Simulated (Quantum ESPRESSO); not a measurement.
# The (110) face of bcc Ba (4-atom slab): surface electronic structure, part 2 of 2

Aim: the bands that angle-resolved photoemission would see on the (110) face of bcc Ba (4-atom slab), and the vacuum level. Spin–orbit coupling is left out of the bands unless a step names it.

Quantum ESPRESSO 7.5; DFT, PBEsol, plane waves, ultrasoft GBRV pseudopotentials, scalar-relativistic.

So far, work function, upper face (eV): step 4 (planar potential and vacuum level) 2.44.

### Step 6. Bands by layer

The bands are solved at chosen points on the fixed potential, and their plane-wave coefficients give each state's share by layer.

Input file bands.in:

```
&control
  calculation = 'bands'
  prefix = 'pes'
  outdir = './tmp'
  pseudo_dir = './pp'
  verbosity = 'high'
/
&system
  ibrav = 0
  nat = 4
  ntyp = 1
  ecutwfc = 40.0
  ecutrho = 200.0
  occupations = 'smearing'
  nbnd = 34
  smearing = 'fd'
  degauss = 0.00367
/
&electrons
  conv_thr = 2.4e-08
  mixing_beta = 0.3
  electron_maxstep = 120
  mixing_mode = 'local-TF'
  diago_full_acc = .true.
/
ATOMIC_SPECIES
Ba 137.3270 ba_pbesol_v1.uspp.F.UPF
CELL_PARAMETERS angstrom
 4.341385160 0.000000000 0.000000000
 -5.788512100 4.093097000 0.000000000
 0.000000000 0.000000000 26.634176570
ATOMIC_POSITIONS crystal
Ba 0.000000000 0.000000000 0.692849840
Ba 0.000000000 0.500000000 0.566544690
Ba 0.000000000 0.000000000 0.433455310
Ba 0.000000000 0.500000000 0.307150160
K_POINTS crystal
40
 0.50000000 0.00000000 0.00000000 1
 0.45833333 0.00000000 0.00000000 1
 0.41666667 0.00000000 0.00000000 1
 0.37500000 0.00000000 0.00000000 1
 0.33333333 0.00000000 0.00000000 1
 0.29166667 0.00000000 0.00000000 1
 ! [... 32 more points ...]
 0.05000000 0.05000000 0.00000000 1
 0.02500000 0.02500000 0.00000000 1
```

Started as:

```bash
$ OMP_NUM_THREADS=1 mpirun -n 4 pw.x -nk 4 -in bands.in > bands.out
```

The job ended after 56 s (4 MPI ranks of Intel Xeon 6975P-C (Granite Rapids), shared host).

A(k,E), total over k along the path and E. Zero: Fermi level.

Values in eV⁻¹, 12 rows by 16 columns, each cell a mean:
```
2.8 2.8 3.0 3.8 4.0 3.2 2.8 3.2 3.9 4.0 2.7 2.8 3.7 3.9 3.5 2.8
3.7 2.7 3.4 4.6 5.0 3.0 2.2 2.3 3.9 3.4 3.1 3.1 4.3 5.2 3.6 2.1
3.2 6.2 6.5 5.1 4.9 6.5 6.7 6.8 4.3 4.1 6.3 6.7 5.4 4.6 6.1 6.8
5.0 4.6 2.5 1.1 1.0 1.9 2.5 2.9 4.2 4.9 4.6 2.6 1.3 0.8 1.7 2.3
1.2 0.5 1.8 1.7 1.7 2.2 2.4 2.1 1.9 1.5 0.7 1.9 1.8 1.7 2.0 2.5
0.2 0.1 0.7 1.7 1.7 0.9 0.2 0.2 0.2 0.2 0.1 0.5 1.7 1.6 1.3 0.2
0.1 0.1 0.1 0.7 0.7 0.1 0.1 0.1 0.1 0.1 0.1 0.1 0.5 0.9 0.2 0.1
0.0 0.0 0.1 0.1 0.1 0.1 0.0 0.0 0.0 0.0 0.0 0.0 0.1 0.1 0.1 0.0
0.0 0.0 0.0 0.0 0.0 0.0 0.0 0.0 0.0 0.0 0.0 0.0 0.0 0.0 0.0 0.0
0.0 0.0 0.0 0.0 0.0 0.0 0.0 0.0 0.0 0.0 0.0 0.0 0.0 0.0 0.0 0.0
0.0 0.0 0.0 0.0 0.0 0.0 0.0 0.0 0.0 0.0 0.0 0.0 0.0 0.0 0.0 0.0
0.0 0.0 0.0 0.0 0.0 0.0 0.0 0.0 0.0 0.0 0.0 0.0 0.0 0.0 0.0 0.0
```
Columns: k along the path (Å⁻¹) from 0 to 4.72 (not evenly spaced); rows upwards: E (eV) from -7.7 to 2.86.

A(k,E), top over k along the path and E. Zero: Fermi level.

Ten even steps from '0' (0.00 eV⁻¹) to '9' (2.26 eV⁻¹), each cell a mean:
```
334423444644444465334334445544
431243233234444455422332333244
542134444432224654443444444422
577754444433543444555444444334
347878767899888555579987667898
237764444444446754775544444444
664321000122233455554320000222
420122101124543333212321001235
000012212221000111000222112221
000002221210000000000022212100
000000222100000000000002221000
000000011000000000000000110000
000000000000000000000000000000
000000000000000000000000000000
000000000000000000000000000000
000000000000000000000000000000
000000000000000000000000000000
000000000000000000000000000000
000000000000000000000000000000
000000000000000000000000000000
000000000000000000000000000000
000000000000000000000000000000
```
Columns: k along the path (Å⁻¹) from 0 to 4.72 (not evenly spaced); rows upwards: E (eV) from -7.7 to 2.86.

A(k,E), middle over k along the path and E. Zero: Fermi level.

Ten even steps from '_' (0.00 eV⁻¹) to '@' (2.09 eV⁻¹), each cell a mean:
```
--::==::::::::..::::::::..::----====::::--::::::....::::::..
==::..::::::::::::..__......::--++++--::....::::::::..__....
::......::--++##**::..__......----::----::::::==####==......
::::..--==++##**####++==========------::--==++******##**====
++**++##%%**==----++%%@@@@@@@@++----++**%%@@##==----==##@@@@
::==%%##++--......::::::------==----==++++----........::::--
**##**--::..______..::......::==++******--::::________::::..
==::..::::::......::::--++++==::::::--::--::::::....::::--++
________::..::::::..::::......::::..______::..::::::::..::..
__________............______________________::........::____
__________..........________________________..::....::______
____________..::..______________________________::::________
____________________________________________________________
____________________________________________________________
____________________________________________________________
____________________________________________________________
____________________________________________________________
____________________________________________________________
____________________________________________________________
____________________________________________________________
____________________________________________________________
____________________________________________________________
```
Columns: k along the path (Å⁻¹) from 0 to 4.72 (not evenly spaced); rows upwards: E (eV) from -7.7 to 2.86.

Peaks of A(k,E) at the labelled points: for each region the eleven nearest the zero at most, each over 6 % of that point's highest, and the highest may be left out; weight and spread sum the levels within three half widths or 0.3 eV, so near peaks share levels. Peaks of the spectral function, the first 40 of 80 rows:

| point | weight on | E (eV) | A (1/eV) | weight near the peak | rms spread of levels (eV) |
| --- | --- | --- | --- | --- | --- |
| (½,0) | total | -0.42 | 7.919 | 6 | 0.21 |
| (½,0) | total | 0.72 | 3.756 | 2 | 0.092 |
| (½,0) | total | 1.36 | 5.186 | 3 | 0.11 |
| (½,0) | total | 1.98 | 5.255 | 4 | 0.285 |
| (½,0) | total | 2.32 | 3.439 | 3 | 0.168 |
| (½,0) | total | 2.82 | 4.319 | 2 | 0.055 |
| (½,0) | top | -0.42 | 1.808 | 1.479 | 0.214 |
| (½,0) | top | 0.62 | 0.813 | 0.387 | 0.092 |
| (½,0) | top | 1.36 | 1.9 | 1.126 | 0.107 |
| (½,0) | top | 1.98 | 1.599 | 1.259 | 0.292 |
| (½,0) | top | 2.32 | 1.002 | 0.888 | 0.166 |
| (½,0) | top | 2.84 | 1.251 | 0.573 | 0.054 |
| (½,0) | middle | -0.42 | 2.032 | 1.363 | 0.185 |
| (½,0) | middle | 0.62 | 1.318 | 0.77 | 0.092 |
| (½,0) | middle | 1.52 | 0.521 | 0.231 | 0.122 |
| (½,0) | middle | 1.98 | 1.209 | 0.923 | 0.255 |
| (½,0) | middle | 2.34 | 0.98 | 1.057 | 0.312 |
| (½,0) | middle | 2.78 | 0.816 | 0.683 | 0.236 |
| Γ | total | -2.6 | 2.438 | 2 | 0.222 |
| Γ | total | -2.18 | 2.532 | 2 | 0.222 |
| Γ | total | -1.52 | 2.536 | 1 | 0 |
| Γ | total | -1.04 | 2.492 | 1 | 0 |
| Γ | total | 0.46 | 5.649 | 4 | 0.153 |
| Γ | total | 0.68 | 5.174 | 4 | 0.153 |
| Γ | total | 1.26 | 5.515 | 3 | 0.116 |
| Γ | total | 1.78 | 6.736 | 5 | 0.242 |
| Γ | total | 2.24 | 4.653 | 4 | 0.227 |
| Γ | total | 2.74 | 4.632 | 3 | 0.196 |
| Γ | top | -2.6 | 0.491 | 0.552 | 0.208 |
| Γ | top | -2.16 | 0.881 | 0.373 | 0 |
| Γ | top | -1.52 | 0.771 | 0.318 | 0 |
| Γ | top | -1.04 | 0.403 | 0.135 | 0 |
| Γ | top | 0.46 | 2.186 | 1.499 | 0.158 |
| Γ | top | 1.3 | 1.198 | 0.726 | 0.173 |
| Γ | top | 1.8 | 1.18 | 0.789 | 0.216 |
| Γ | top | 2.34 | 1.054 | 0.636 | 0.194 |
| Γ | top | 2.76 | 1.251 | 0.896 | 0.204 |
| Γ | middle | -2.62 | 0.756 | 0.342 | 0 |
| Γ | middle | -1.52 | 0.677 | 0.277 | 0 |
| Γ | middle | -1.04 | 0.744 | 0.314 | 0 |

States with weight above 0.08 nearest the zero at (½,0) of the zone, within the window kept, -2.6 to 2.9 eV (levels that the program groups as degenerate share a row):

```csv
E (eV),"weight, total","weight, top","weight, middle"
-0.78,1.00,0.20,0.31
-0.53,1.00,0.38,0.12
-0.43,1.00,0.16,0.36
-0.40,1.00,0.13,0.32
-0.33,1.00,0.30,0.18
-0.08,1.00,0.30,0.07
0.58,1.00,0.22,0.42
0.77,1.00,0.17,0.35
1.27,1.00,0.33,0.08
1.37,1.00,0.42,0.04
```

States with weight above 0.08 nearest the zero at Γ of the zone, within the window kept, -2.6 to 2.9 eV (levels that the program groups as degenerate share a row):

```csv
E (eV),"weight, total","weight, top","weight, middle"
-1.52,1.00,0.32,0.28
-1.03,1.00,0.14,0.31
0.44,1.00,0.43,0.02
0.44,1.00,0.43,0.01
0.66,1.00,0.25,0.24
0.80,1.00,0.39,0.06
1.17,1.00,0.12,0.38
1.28,1.00,0.25,0.31
1.45,1.00,0.25,0.27
1.72,1.00,0.11,0.35
```

States with weight above 0.08 nearest the zero at (0,½) of the zone, within the window kept, -2.6 to 2.9 eV (levels that the program groups as degenerate share a row):

```
E (eV)  weight, total  weight, top  weight, middle
 -0.80           2.00         0.35            0.69
 -0.54           2.00         0.66            0.22
  0.47           2.00         0.73            0.38
  0.69           2.00         0.38            0.53
  0.86           2.00         0.38            0.58
  1.10           2.00         0.61            0.47
  2.08           2.00         0.76            0.14
```

States with weight above 0.08 nearest the zero at (½,½) of the zone, within the window kept, -2.6 to 2.9 eV (levels that the program groups as degenerate share a row):

| E (eV) | weight, total | weight, top | weight, middle |
| --- | --- | --- | --- |
| -0.80 | 2.00 | 0.35 | 0.69 |
| -0.54 | 2.00 | 0.66 | 0.22 |
| 0.47 | 2.00 | 0.73 | 0.38 |
| 0.69 | 2.00 | 0.38 | 0.53 |
| 0.86 | 2.00 | 0.38 | 0.58 |
| 1.10 | 2.00 | 0.61 | 0.47 |
| 2.08 | 2.00 | 0.76 | 0.14 |

### Step 7. Other settings: self-consistent run: mixing_beta = 0.7 and mixing_mode = "plain"

This step: DFT, PBEsol, plane waves, ultrasoft GBRV pseudopotentials, scalar-relativistic; changed: mixing_beta = 0.7, mixing_mode = "plain" (Quantum ESPRESSO 7.5).

Some settings are changed to see whether the read-outs move.

Input file scf.in:

```
&control
  calculation = 'scf'
  prefix = 'pes'
  outdir = './tmp'
  pseudo_dir = './pp'
  tprnfor = .true.
/
&system
  ibrav = 0
  nat = 4
  ntyp = 1
  ecutwfc = 40.0
  ecutrho = 200.0
  occupations = 'smearing'
  nbnd = 34
  smearing = 'fd'
  degauss = 0.00367
/
&electrons
  conv_thr = 2.4e-08
  mixing_beta = 0.7
  electron_maxstep = 120
  mixing_mode = 'plain'
  mixing_ndim = 12
/
ATOMIC_SPECIES
Ba 137.3270 ba_pbesol_v1.uspp.F.UPF
CELL_PARAMETERS angstrom
 4.341385160 0.000000000 0.000000000
 -5.788512100 4.093097000 0.000000000
 0.000000000 0.000000000 26.634176570
ATOMIC_POSITIONS crystal
Ba 0.000000000 0.000000000 0.692849840
Ba 0.000000000 0.500000000 0.566544690
Ba 0.000000000 0.000000000 0.433455310
Ba 0.000000000 0.500000000 0.307150160
K_POINTS automatic
14 14 1 0 0 0
```

Started as:

```bash
$ OMP_NUM_THREADS=1 mpirun -n 4 pw.x -nk 4 -in scf.in > scf.out
```

Elapsed: 3.9 min, on 4 MPI ranks; 15 min of CPU time.

Against step 3 (now other mixing), the free energy stays within 0.05 meV an atom. The two runs end at the same energy.

### Step 8. Other settings: planar potential: mixing_beta = 0.7 and mixing_mode = "plain"

Input file pp.in:

```
&inputpp
  prefix = 'pes'
  outdir = './tmp'
  filplot = 'v.dat'
  plot_num = 11
/
```

Input file average.in:

```
1
v.dat
1.0
400
3
3.779
```

Started as:

```bash
$ OMP_NUM_THREADS=1 pp.x -in pp.in > pp.out
$ OMP_NUM_THREADS=1 average.x < average.in > average.out
```

It took 4.3 s on 1 MPI rank.

Numbers from this step:

- work function, upper face: 2.439 eV
- work function, lower face: 2.439 eV

From the Fermi level. The planar mean, electrostatic potential by z:

```
z (Å)  planar mean, electrostatic potential (eV)
    0                                       2.44
    1                                       2.44
    2                                       2.44
    3                                       2.44
    4                                       2.42
    5                                       2.34
    6                                       1.86
    7                                     -0.527
    8                                      -5.95
    9                                      -2.36
   10                                       1.20
   11                                      -4.25
   12                                      -4.81
   13                                       1.13
   14                                     -0.411
   15                                      -5.80
   16                                      -1.57
   17                                       1.02
   18                                      -4.88
   19                                      -4.71
   20                                      0.825
   21                                       2.13
   22                                       2.39
   23                                       2.43
   24                                       2.44
   25                                       2.44
   26                                       2.44
```

### Step 9. Projected DOS and spectra: mixing_beta = 0.7 and mixing_mode = "plain"

Input file projwfc.in:

```
&projwfc
  prefix = 'pes'
  outdir = './tmp'
  filpdos = 'pes'
  ngauss = 0
  degauss = 0.01102
  DeltaE = 0.05
  Emin = -27.96
  Emax = 14.04
/
```

Started as:

```bash
$ OMP_NUM_THREADS=1 mpirun -n 4 projwfc.x -in projwfc.in > projwfc.out
```

Wall time 3.7 s (4 MPI ranks); 14 s of CPU time.

Numbers from this step:

- DOS at the Fermi level: 5.231 states/eV/cell

The DOS has structure finer than the step of the table below, so its rows give means over 1 eV, whole bins alone (the curve runs from -29.6 to 1.90 eV). Peaks (eV: height): total -28.7: 13.8, -14.4: 29.8, -13.9: 29.5, 0.6: 16.2; Ba 5d -0.3: 5.33, 0.6: 12.5; Ba 6p -28.7: 0.921, -13.8: 0.950, -0.3: 1.37, 0.5: 3.55; Ba 6s -28.7: 0.273, -0.8: 1.38; Ba 5p -14.4: 28.7, -13.9: 28.2.

DOS against E, zero at the Fermi level; means over each step; values in states/eV/cell:

| E (eV) | total | Ba 5d | Ba 6p | Ba 6s | Ba 5p | Ba 5s |
| --- | --- | --- | --- | --- | --- | --- |
| -29 | 7.90 | 0.108 | 0.504 | 0.132 | 0.00227 | 7.16 |
| -28 | 0.0851 | 0.00131 | 0.00524 | 0.00186 | 0 | 0.0767 |
| -27 | 0 | 0 | 0 | 0 | 0 | 0 |
| -26 | 0 | 0 | 0 | 0 | 0 | 0 |
| -25 | 0 | 0 | 0 | 0 | 0 | 0 |
| -24 | 0 | 0 | 0 | 0 | 0 | 0 |
| -23 | 0 | 0 | 0 | 0 | 0 | 0 |
| -22 | 0 | 0 | 0 | 0 | 0 | 0 |
| -21 | 0 | 0 | 0 | 0 | 0 | 0 |
| -20 | 0 | 0 | 0 | 0 | 0 | 0 |
| -19 | 0 | 0 | 0 | 0 | 0 | 0 |
| -18 | 0 | 0 | 0 | 0 | 0 | 0 |
| -17 | 0 | 0 | 0 | 0 | 0 | 0 |
| -16 | 0 | 0 | 0 | 0 | 0 | 0 |
| -15 | 1.72 | 0.0151 | 0.0406 | 0.00806 | 1.65 | 0 |
| -14 | 22.2 | 0.229 | 0.624 | 0.109 | 21.3 | 0 |
| -13 | 0.0521 | 2.7e-4 | 0.00228 | 1.0e-4 | 0.0494 | 0 |
| -12 | 0 | 0 | 0 | 0 | 0 | 0 |
| -11 | 0 | 0 | 0 | 0 | 0 | 0 |
| -10 | 0 | 0 | 0 | 0 | 0 | 0 |
| -9 | 0 | 0 | 0 | 0 | 0 | 0 |
| -8 | 0 | 0 | 0 | 0 | 0 | 0 |
| -7 | 0 | 0 | 0 | 0 | 0 | 0 |
| -6 | 0 | 0 | 0 | 0 | 0 | 0 |
| -5 | 0 | 0 | 0 | 0 | 0 | 0 |
| -4 | 0 | 0 | 0 | 0 | 0 | 0 |
| -3 | 0.0591 | 1.8e-4 | 0.00489 | 0.0539 | 0 | 0 |
| -2 | 0.973 | 0.0423 | 0.284 | 0.645 | 0 | 0 |
| -1 | 3.59 | 1.42 | 1.05 | 1.11 | 0 | 0 |
| 0 | 7.35 | 5.39 | 1.44 | 0.480 | 0 | 0 |
| 1 | 11.5 | 8.89 | 2.32 | 0.130 | 0 | 0 |

The two runs compared:

```csv
quantity,this run,base run,difference
DOS at the Fermi level (states/eV/cell),5.231,5.2278,0.00320
```

### Step 10. Results

```yaml
work_function: 2.44 eV
```

The Fermi level of the (110) face of bcc Ba (4-atom slab) lies 2.44 eV below the vacuum. At 21.2 eV the valence spectrum has its highest listed peak within 10.8 eV at 0.3 eV (Ba 5d). At 1486.7 eV the valence spectrum has its highest listed peak within 13 eV at 0.3 eV (Ba 5d), and the deeper Ba 5p line at 14.2 eV is higher still (without the spin–orbit splitting that a measurement shows). The shell named is the one with most of the intensity, cross sections included, not always the one with most states there. In the main run, from 1486.7 eV towards hard X-rays the Ba 5s share grows by 8 points, as its cross section falls more slowly with photon energy than those of the shells it gains on. Small or evenly spaced maxima in the DOS and spectra can be ripples of the k-mesh or the slab's few quantum-well levels. Spin–orbit coupling is left out, which matters for the heavy atoms here. The slab's own atoms span 10.3 Å, so bulk bands appear as a few quantum-well levels, and states of the two faces can mix.

[Logs are printed without paths, hosts, clocks, repeated set-up lines and the standing remarks that a program may print on its own settings, such as how far it seeks lower states.]

[Hosts, paths, dates, database ids (printed as entryN), source tags and the programs' standing remarks are cut or masked in the printed files.]

[Maps of the electrostatic potential energy from the unnamed code leave out the sawtooth potential of an applied field or a dipole correction, so their vacuum need not be flat; work functions include it.]
